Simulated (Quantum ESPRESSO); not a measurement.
# Angle-resolved view of monolayer P, part 2 of 7

Wanted: the bands by layer, the work function or ionisation potential, and valence spectra of monolayer P.

Quantum ESPRESSO 7.5; DFT, PBE, plane waves, ultrasoft GBRV pseudopotentials, scalar-relativistic.

So far: Set-up; Projected DOS and spectra.

**2. Projected DOS and spectra (continued)**

Maxima picked by a test of local sharpness, so broad peaks and shoulders can be missing; peaks within 0.45 eV of a curve's cut are left out. Valence peaks, by row, the first 40 of 70 rows:

```
photon energy (eV)  binding energy (eV)  height (% of the maximum within 13 eV)  main shell  its share (%)
              21.2                10.41                                   27.78        P 3p          77.12
              21.2                9.959                                    35.7        P 3p          77.14
              21.2                8.959                                   18.52        P 3p          80.49
              21.2                8.409                                    14.2        P 3p          81.64
              21.2                7.809                                   14.52        P 3p          85.26
              21.2                6.809                                   45.95        P 3p          96.26
              21.2                6.309                                   60.96        P 3p          98.55
              21.2                5.709                                   95.29        P 3p          97.77
              21.2                4.609                                   69.08        P 3p          97.17
              21.2                3.759                                     100        P 3p          97.76
              21.2                3.309                                   77.45        P 3p          98.15
              21.2                2.609                                   72.55        P 3p          97.36
              21.2                1.859                                    88.6        P 3p           96.9
              21.2                1.459                                   57.94        P 3p          96.99
                60                13.86                                   45.57        P 3s          72.72
                60                13.36                                   52.99        P 3s           74.6
                60                12.86                                   60.73        P 3s          74.27
                60                10.41                                   51.84        P 3s          62.32
                60                9.909                                   66.56        P 3s          62.65
                60                6.809                                   48.85        P 3p          82.17
                60                6.309                                      59        P 3p          92.38
                60                5.709                                   95.26        P 3p          88.73
                60                4.609                                   70.78        P 3p          86.05
                60                3.759                                     100        P 3p          88.69
                60                3.309                                   76.21        P 3p          90.49
                60                2.559                                   73.83        P 3p          86.27
                60                1.859                                   91.77        P 3p          84.87
                60                1.459                                   59.79        P 3p          85.27
              1487                15.51                                   50.25        P 3s          94.95
              1487                15.06                                   55.31        P 3s          93.45
              1487                14.46                                   60.97        P 3s           92.5
              1487                13.86                                   73.91        P 3s          92.29
              1487                13.36                                   87.53        P 3s          92.95
              1487                12.86                                     100        P 3s          92.84
              1487                12.26                                   54.33        P 3s          92.29
              1487                10.36                                   75.78        P 3s          88.32
              1487                9.909                                   97.23        P 3s          88.28
              1487                5.759                                   60.93        P 3p          63.03
              1487                5.559                                   60.89        P 3p          60.05
              1487                3.759                                   63.94        P 3p          63.59
```

Recipe: projected DOS times atomic cross section and asymmetry factor (unpolarised light, 54.7° from the beam), occupied states only, Fermi edge at 300 K, a Lorentzian width of 0.1 eV growing by 0 eV per eV of binding energy, and a resolution of 0.1 eV. Curves are cut 10 eV under the photon energy, above any shell that the free atom's threshold puts out of reach, or at the lower edge of the window: 11.2 eV at 21.2 eV, 16.3 eV at 60 eV, 16.3 eV at 1486.7 eV, 16.3 eV at 5414.7 eV and 16.3 eV at 9251.7 eV. Matrix elements of the solid and inelastic losses aren't modelled, nor non-dipole terms, which matter above 3 keV.

Share of each shell in the spectrum's area (%), by photon energy:

```csv
shell,21.2 eV,60 eV,1486.7 eV,5414.7 eV,9251.7 eV
P 3s,5.2,34.2,70.0,88.3,92.6
P 3p,94.8,65.8,30.0,11.7,7.4
```

Cross sections used, in Mb an electron:

```csv
shell,21.2 eV,60 eV,1486.7 eV,5414.7 eV,9251.7 eV
P 3s,0.075,0.18,7.5e-4,3.1e-5,7.2e-6
P 3p,0.40,0.17,1.6e-4,2.0e-6,2.9e-7
```

The DOS rests on a finite mesh, so a small value at the Fermi level is uncertain. At the Fermi level the DOS is 0.17 states/eV a cell, a small value.

**3. Relaxation**

The cut or typed positions aren't at rest, and spectra shift with geometry, so the relaxation comes first. A dispersion term is on.

The cell differs from the one that the last finished run ended in (a 5.498 → 4.379 Å, b 5.498 → 3.316 Å, c 4.379 → 17.131 Å, γ 144.9 → 90.0°).

Contents of relax.in:

```
&control
  calculation = 'vc-relax'
  prefix = 'pes'
  outdir = './tmp'
  pseudo_dir = './pp'
  tprnfor = .true.
  nstep = 45
  forc_conv_thr = 0.00117
/
&system
  ibrav = 0
  nat = 4
  ntyp = 1
  ecutwfc = 40.0
  ecutrho = 200.0
  occupations = 'smearing'
  nbnd = 18
  smearing = 'fd'
  degauss = 0.00147
  vdw_corr = 'dft-d3'
  dftd3_version = 4
/
&electrons
  conv_thr = 4e-09
  mixing_beta = 0.3
  electron_maxstep = 120
  mixing_mode = 'local-TF'
/
&ions
/
&cell
  cell_dofree = '2Dxy'
/
ATOMIC_SPECIES
P 30.9738 p_pbe_v1.5.uspp.F.UPF
CELL_PARAMETERS angstrom
 4.379300000 0.000000000 0.000000000
 0.000000000 3.316400000 0.000000000
 0.000000000 0.000000000 17.130768160
ATOMIC_POSITIONS crystal
P 0.419320000 0.000000000 0.562191261
P 0.080680000 0.500000000 0.562191261
P 0.919320000 0.500000000 0.437808739
P 0.580680000 0.000000000 0.437808739
K_POINTS automatic
6 6 1 0 0 0
```

On the command line:

```
$ OMP_NUM_THREADS=1 mpirun -n 8 pw.x -nk 4 -in relax.in > relax.out
```

The log of the run:

```text
[banner, memory and clock lines left out]
Program PWSCF v.7.5 starts

          URL

     Message from routine setup:
     using ibrav=0 with symmetry is DISCOURAGED, use correct ibrav instead

     bravais-lattice index     =            0
     lattice parameter (alat)  =       8.2757  a.u.
     unit-cell volume          =    1678.9781 (a.u.)^3
     number of atoms/cell      =            4
     number of atomic types    =            1
     number of electrons       =        20.00
     number of Kohn-Sham states=           18
     kinetic-energy cutoff     =      40.0000  Ry
     charge density cutoff     =     200.0000  Ry
     scf convergence threshold =      4.0E-09
     mixing beta               =       0.3000
     number of iterations used =            8  local-TF  mixing
     energy convergence thresh.=      1.0E-04
     force convergence thresh. =      1.2E-03
     press convergence thresh. =      5.0E-01
     Exchange-correlation=  SLA  PW   PBX  PBC
                           (   1   4   3   4   0   0   0)
     nstep                     =           45

     celldm(1)=   8.275678  celldm(2)=   0.000000  celldm(3)=   0.000000
     celldm(4)=   0.000000  celldm(5)=   0.000000  celldm(6)=   0.000000

     crystal axes: (cart. coord. in units of alat)
               a(1) = (   1.000000   0.000000   0.000000 )
               a(2) = (   0.000000   0.757290   0.000000 )
               a(3) = (   0.000000   0.000000   3.911759 )

     reciprocal axes: (cart. coord. in units 2 pi/alat)
               b(1) = (  1.000000  0.000000  0.000000 )
               b(2) = (  0.000000  1.320498  0.000000 )
               b(3) = (  0.000000  0.000000  0.255639 )

     PseudoPot. # 1 for P  read from file:
     ./pp/p_pbe_v1.5.uspp.F.UPF
     Pseudo is Ultrasoft + core correction, Zval =  5.0
     Generated by new atomic code, or converted to UPF format
     Using radial grid of  903 points,  6 beta functions with:
                l(1) =   0
                l(2) =   0
                l(3) =   1
                l(4) =   1
                l(5) =   2
                l(6) =   2
     Q(r) pseudized with  8 coefficients,  rinner =    1.300   1.300   1.300
                                                       1.300   1.300

     atomic species   valence    mass     pseudopotential
     P                 5.00    30.97380     P ( 1.00)

      8 Sym. Ops., with inversion, found ( 4 have fractional translation)

   Cartesian axes

     site n.     atom                  positions (alat units)
         1        P      tau(   1) = (   0.4193200   0.0000000   2.1991570  )
         2        P      tau(   2) = (   0.0806800   0.3786450   2.1991570  )
         3        P      tau(   3) = (   0.9193200   0.3786450   1.7126025  )
         4        P      tau(   4) = (   0.5806800   0.0000000   1.7126025  )

     DFT-D3 Dispersion Correction (3-body terms):
       Reference C6 values for interpolation:

         atom   Coordination number   C6
         P          0.000           383.38
         P          0.995           361.25
         P          2.010           351.11
         P          2.986           303.38

       Values used:

         atom   Coordination number  R0_AB[au]  C6      C8
         P          3.865            3.309    303.38  16807.08
         P          3.865            3.309    303.38  16807.08
         P          3.865            3.309    303.38  16807.08
         P          3.865            3.309    303.38  16807.08

         Molecular C6 ( Ry / a.u.^6 ) =      4854.05

     number of k points=    16  Fermi-Dirac smearing, width (Ry)=  0.0015
                       cart. coord. in units 2pi/alat
        k(    1) = (   0.0000000   0.0000000   0.0000000), wk =   0.0555556
        k(    2) = (   0.0000000   0.2200830   0.0000000), wk =   0.1111111
        k(    3) = (   0.0000000   0.4401660   0.0000000), wk =   0.1111111
        k(    4) = (   0.0000000  -0.6602491   0.0000000), wk =   0.0555556
        k(    5) = (   0.1666667   0.0000000   0.0000000), wk =   0.1111111
        k(    6) = (   0.1666667   0.2200830   0.0000000), wk =   0.2222222
        k(    7) = (   0.1666667   0.4401660   0.0000000), wk =   0.2222222
        k(    8) = (   0.1666667  -0.6602491   0.0000000), wk =   0.1111111
        k(    9) = (   0.3333333   0.0000000   0.0000000), wk =   0.1111111
        k(   10) = (   0.3333333   0.2200830   0.0000000), wk =   0.2222222
        k(   11) = (   0.3333333   0.4401660   0.0000000), wk =   0.2222222
        k(   12) = (   0.3333333  -0.6602491   0.0000000), wk =   0.1111111
        k(   13) = (  -0.5000000   0.0000000   0.0000000), wk =   0.0555556
        k(   14) = (  -0.5000000   0.2200830   0.0000000), wk =   0.1111111
        k(   15) = (  -0.5000000   0.4401660   0.0000000), wk =   0.1111111
        k(   16) = (  -0.5000000  -0.6602491   0.0000000), wk =   0.0555556

     Dense  grid:    80165 G-vectors     FFT dimensions: (  40,  30, 150)

     Smooth grid:    57403 G-vectors     FFT dimensions: (  36,  30, 135)

     Initial potential from superposition of free atoms

     starting charge      19.9994, renormalised to      20.0000

     negative rho (up, down):  9.651E-05 0.000E+00
     Starting wfcs are   16 randomized atomic wfcs +    2 random wfcs

     per-process dynamical memory:    40.3 Mb

     Self-consistent Calculation

     iteration #  1     ecut=    40.00 Ry     beta= 0.30
     Davidson diagonalization with overlap
     ethr =  1.00E-02,  avg # of iterations =  5.1

     Threshold (ethr) on eigenvalues was too large:
     Diagonalizing with lowered threshold

     Davidson diagonalization with overlap
     ethr =  3.12E-04,  avg # of iterations =  3.4

     negative rho (up, down):  2.234E-06 0.000E+00

     total energy              =     -62.14327475 Ry
     estimated scf accuracy    <       0.06370227 Ry

     iteration #  2     ecut=    40.00 Ry     beta= 0.30
     Davidson diagonalization with overlap
     ethr =  3.19E-04,  avg # of iterations =  1.0

     total energy              =     -62.13377157 Ry
     estimated scf accuracy    <       0.04072164 Ry

     iteration #  3     ecut=    40.00 Ry     beta= 0.30
     Davidson diagonalization with overlap
     ethr =  2.04E-04,  avg # of iterations =  3.6

     total energy              =     -62.13532649 Ry
     estimated scf accuracy    <       0.00210507 Ry

     iteration #  4     ecut=    40.00 Ry     beta= 0.30
     Davidson diagonalization with overlap
     ethr =  1.05E-05,  avg # of iterations =  5.5

     total energy              =     -62.13498907 Ry
     estimated scf accuracy    <       0.00133733 Ry

[...]
per-process dynamical memory:    83.0 Mb

     Self-consistent Calculation

[...]
Threshold (ethr) on eigenvalues was too large:
     Diagonalizing with lowered threshold

[...]
total energy              =     -62.13534193 Ry
[...]
total energy              =     -62.13534193 Ry
     estimated scf accuracy    <          7.6E-11 Ry

     iteration #  9     ecut=    40.00 Ry     beta= 0.30
[...]
End of self-consistent calculation

[...]
k = 0.0000-0.6633 0.0000 (  7132 PWs)   bands (ev):

[...]
k = 0.1653-0.6633 0.0000 (  7156 PWs)   bands (ev):

[...]
k = 0.3306-0.6633 0.0000 (  7166 PWs)   bands (ev):

[...]
k =-0.4959 0.0000 0.0000 (  7176 PWs)   bands (ev):

[...]
k =-0.4959 0.2211 0.0000 (  7168 PWs)   bands (ev):

[...]
k =-0.4959 0.4422 0.0000 (  7180 PWs)   bands (ev):

[...]
k =-0.4959-0.6633 0.0000 (  7188 PWs)   bands (ev):

[...]
the Fermi energy is    -0.8837 ev

!    total energy              =     -62.13534193 Ry
     estimated scf accuracy    <          1.1E-12 Ry
     smearing contrib. (-TS)   =      -0.00000000 Ry
     internal energy E=F+TS    =     -62.13534193 Ry

     The total energy is F=E-TS. E is the sum of the following terms:
     one-electron contribution =    -287.10929051 Ry
     hartree contribution      =     147.28316208 Ry
     xc contribution           =     -23.62472394 Ry
     ewald contribution        =     101.38822210 Ry
     DFT-D3 Dispersion         =      -0.07271167 Ry

     convergence has been achieved in   9 iterations

[...]
Forces acting on atoms (cartesian axes, Ry/au):

     atom    1 type  1   force =    -0.00014465    0.00000000   -0.00042931
     atom    2 type  1   force =     0.00014465   -0.00000000   -0.00042931
     atom    3 type  1   force =    -0.00014465    0.00000000    0.00042931
     atom    4 type  1   force =     0.00014465    0.00000000    0.00042931

     Total force =     0.000906     Total SCF correction =     0.000002

     Computing stress (Cartesian axis) and pressure

[...]
total   stress  (Ry/bohr**3)                   (kbar)     P=        0.16
   0.00000146   0.00000000   0.00000000            0.21        0.00        0.00
   0.00000000   0.00000440   0.00000000            0.00        0.65        0.00
   0.00000000   0.00000000  -0.00000269            0.00        0.00       -0.40

     Energy error            =      3.6E-06 Ry
     Gradient error          =      4.3E-04 Ry/Bohr
     Cell gradient error     =      6.5E-01 kbar

     number of scf cycles    =  11
     number of bfgs steps    =  10

     enthalpy           old  =     -62.1353382848 Ry
     enthalpy           new  =     -62.1353419343 Ry

     CASE: enthalpy          _new < enthalpy          _old

     new trust radius        =       0.0032221482 bohr
     new conv_thr            =            4.0E-11 Ry

     new unit-cell volume =   1686.24115 a.u.^3 (   249.87516 Ang^3 )
     density =      0.82334 g/cm^3

CELL_PARAMETERS (angstrom)
   4.416893258   0.000000000   0.000000000
   0.000000000   3.302397445   0.000000000
   0.000000000   0.000000000  17.130768160

ATOMIC_POSITIONS (crystal)
P                0.4181774856       -0.0000000000        0.5620195375
P                0.0818225144        0.5000000000        0.5620195375
P                0.9181774856        0.5000000000        0.4379804625
P                0.5818225144        0.0000000000        0.4379804625

     XML data file
     NEW-OLD atomic charge density approx. for the potential
     New effective cutoffs (rho, wfc):  201.66   40.30

     negative rho (up, down):  2.751E-04 0.000E+00

     per-process dynamical memory:    83.0 Mb

     Self-consistent Calculation

     iteration #  1     ecut=    40.00 Ry     beta= 0.30
     Davidson diagonalization with overlap
     ethr =  1.00E-06,  avg # of iterations =  2.0

     Threshold (ethr) on eigenvalues was too large:
     Diagonalizing with lowered threshold

     Davidson diagonalization with overlap
     ethr =  8.82E-10,  avg # of iterations =  3.6

     negative rho (up, down):  2.765E-04 0.000E+00

     total energy              =     -62.13534432 Ry
     estimated scf accuracy    <       0.00000018 Ry

     iteration #  2     ecut=    40.00 Ry     beta= 0.30
     Davidson diagonalization with overlap
     ethr =  8.88E-10,  avg # of iterations =  1.0

     negative rho (up, down):  2.811E-04 0.000E+00

     total energy              =     -62.13534427 Ry
     estimated scf accuracy    <       0.00000011 Ry

     iteration #  3     ecut=    40.00 Ry     beta= 0.30
     Davidson diagonalization with overlap
     ethr =  5.65E-10,  avg # of iterations =  2.0

     negative rho (up, down):  2.811E-04 0.000E+00

     total energy              =     -62.13534429 Ry
     estimated scf accuracy    <          5.5E-09 Ry

     iteration #  4     ecut=    40.00 Ry     beta= 0.30
     Davidson diagonalization with overlap
     ethr =  2.75E-11,  avg # of iterations =  4.9

     negative rho (up, down):  2.809E-04 0.000E+00

     total energy              =     -62.13534430 Ry
     estimated scf accuracy    <          2.9E-09 Ry

     iteration #  5     ecut=    40.00 Ry     beta= 0.30
     Davidson diagonalization with overlap
     ethr =  1.46E-11,  avg # of iterations =  1.8

     negative rho (up, down):  2.806E-04 0.000E+00

     total energy              =     -62.13534430 Ry
     estimated scf accuracy    <          9.7E-10 Ry

     iteration #  6     ecut=    40.00 Ry     beta= 0.30
     Davidson diagonalization with overlap
     ethr =  4.86E-12,  avg # of iterations =  1.5

     negative rho (up, down):  2.772E-04 0.000E+00

     total energy              =     -62.13534430 Ry
     estimated scf accuracy    <          4.3E-10 Ry

     iteration #  7     ecut=    40.00 Ry     beta= 0.30
     Davidson diagonalization with overlap
     ethr =  2.14E-12,  avg # of iterations =  2.6

     negative rho (up, down):  2.762E-04 0.000E+00

     End of self-consistent calculation

[...]
k = 0.0000 0.2210 0.0000 (  7189 PWs)   bands (ev):

[...]
k = 0.0000 0.4420 0.0000 (  7176 PWs)   bands (ev):

[...]
k = 0.0000-0.6630 0.0000 (  7132 PWs)   bands (ev):

[...]
5.4988   5.4988

          k = 0.1652 0.0000 0.0000 (  7213 PWs)   bands (ev):

[...]
4.1104   4.1506

          k = 0.1652 0.2210 0.0000 (  7186 PWs)   bands (ev):

[...]
3.6809   4.2346

          k = 0.1652 0.4420 0.0000 (  7176 PWs)   bands (ev):

[...]
4.6013   4.7228

          k = 0.1652-0.6630 0.0000 (  7156 PWs)   bands (ev):

   -13.5093 -13.5093 -10.8164 -10.8164  -6.2922  -6.2922  -4.6175  -4.6175
    -2.8172  -2.8172   0.0304   0.0304   1.7245   1.7245   2.3664   2.3664
     5.0537   5.0537

          k = 0.3305 0.0000 0.0000 (  7152 PWs)   bands (ev):

   -15.8494 -14.4723 -10.4217  -8.8592  -5.1567  -4.3181  -3.8637  -3.4135
    -3.2638  -1.4931   0.6206   0.6446   1.3392   1.8473   2.9890   3.1883
     3.8856   4.4012

          k = 0.3305 0.2210 0.0000 (  7165 PWs)   bands (ev):

   -15.5268 -14.1587 -10.3649  -8.7336  -6.2562  -5.3984  -4.8128  -3.4265
    -2.9402  -2.2136   1.2653   1.5013   1.7354   2.8085   3.1699   3.2757
     4.2552   4.3219

          k = 0.3305 0.4420 0.0000 (  7152 PWs)   bands (ev):

   -14.5937 -13.3224 -10.8612  -9.3240  -7.3760  -6.5591  -4.9581  -4.0948
    -3.2593  -2.4325   0.6229   1.3521   2.2827   2.6192   3.6366   3.8423
     5.2688   5.8008

          k = 0.3305-0.6630 0.0000 (  7166 PWs)   bands (ev):

   -13.2956 -13.2956 -10.9813 -10.9813  -
```

Elapsed: 89 s, on 8 MPI ranks of Arm Neoverse V2, shared host.

(Continued in part 3 of 7.)

[Logs are printed without paths, hosts, clocks, repeated set-up lines and the standing remarks that a program may print on its own settings, such as how far it seeks lower states.]

[Hosts, paths, dates, database ids (printed as entryN), source tags and the programs' standing remarks are cut or masked in the printed files.]

[Maps of the electrostatic potential energy from the unnamed code leave out the sawtooth potential of an applied field or a dipole correction, so their vacuum need not be flat; work functions include it.]
